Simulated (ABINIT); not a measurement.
SrMg2Bi2 (P-3m1), treated twice.

Symmetry: P-3m1, No. 164, trigonal system. The conventional cell has a = 4.830 Å, b = 4.830 Å, c = 7.983 Å, α = 90.00°, β = 90.00°, γ = 120.00°. Sr has 6 Bi at 3.44 Å nearest. Mg has 4 Bi at 2.95 to 2.97 Å nearest. Nearest to Bi lie 4 Mg at 2.95 to 2.97 Å and 3 Sr at 3.44 Å. Farther neighbours are not listed.

```xyz
5
Lattice="4.8297 0.0000 0.0000 -2.4149 4.1827 0.0000 0.0000 0.0000 7.9829" Properties=species:S:1:pos:R:3 pbc="T T T"
Sr    0.0000    0.0000    0.0000
Mg    2.4149    1.3942    2.9939
Mg    0.0000    2.7884    4.9890
Bi    2.4149    1.3942    5.9611
Bi    0.0000    2.7884    2.0218
```

The cell and positions are those that the Materials Project relaxed with its own functionals (PBE, PBE+U or r2SCAN), kept fixed. Spin-orbit coupling is left out unless a run names it.

The first (ABINIT, G0W0 on PBEsol, norm-conserving files, 3×3×1 mesh, 144 bands, screening to 106.1 eV, Godby-Needs plasmon pole) moved the gap on the mesh from 0.41 eV to 0.87 eV.

Question: What gap does the second give (ABINIT, evGW on PBEsol, norm-conserving files, 3×3×1 mesh, 144 bands, screening to 106.1 eV, Godby-Needs plasmon pole, carried to self-consistency)?

0.94 eV, that is +0.08 eV from the first. Updating W too weakens the screening and widens the gap further.

The 3×3×1 mesh is coarse for this cell, which bears on the long-range parts of exchange and screening.

Where an edge is built on 6p states of lead, bismuth or thallium, scalar-relativistic gaps usually stand too wide, by a few tenths to over one eV.

Wall times in the study that this comes from, which may hold more runs than are used here (ABINIT, PBEsol, SrMg2Bi2, 5 atoms, cutoff 38 Ha), all on 8 MPI ranks of Arm Neoverse V1, shared host:

| run | k-mesh | bands | screening cutoff | frequencies | runs | wall time |
| --- | --- | --- | --- | --- | --- | --- |
| SCF | 6×6×4 | – | – | – | 1 | 93 s |
| states at fixed density | 3×3×1 | 158 | – | – | 1 | 76 s |
| screening | 3×3×1 | 144 | 3.9 Ha | plasmon pole | 1 | 24 s |
| G0W0 self-energy | 3×3×1 | 144 | 3.9 Ha | plasmon pole | 1 | 6.7 s |
| screening, one cycle | 3×3×1 | 144 | 3.9 Ha | plasmon pole | 4 | 11 to 17 s each |
| evGW self-energy, one cycle | 3×3×1 | 144 | 3.9 Ha | plasmon pole | 2 | 27 to 28 s each |

Each time is that of one step. Some steps read the files of earlier runs, which need not all be listed here.

[Paths, hosts, dates, memory and timing lines, banners, echoed tables and standing remarks are left out of the program output.]

[Logs are printed without paths, hosts, clocks, repeated set-up lines and the standing remarks that a program may print on its own settings, such as how far it seeks lower states.]

[Runs of the session that timed out or met a known fault of the program may be left out.]

[Hosts, paths, dates, database ids (printed as entryN), source tags and the programs' standing remarks are cut or masked in the printed files.]

[G0W0 gaps are taken among the corrected bands and points alone; a level outside them can change the order at an edge.]

[Where the unnamed code stands beside ABINIT at settings called matched, ABINIT's density can come from a denser mesh and the files from another edition; pairs whose starting gaps differed by over 0.03 eV were left out, so agreement reads better than it is.]
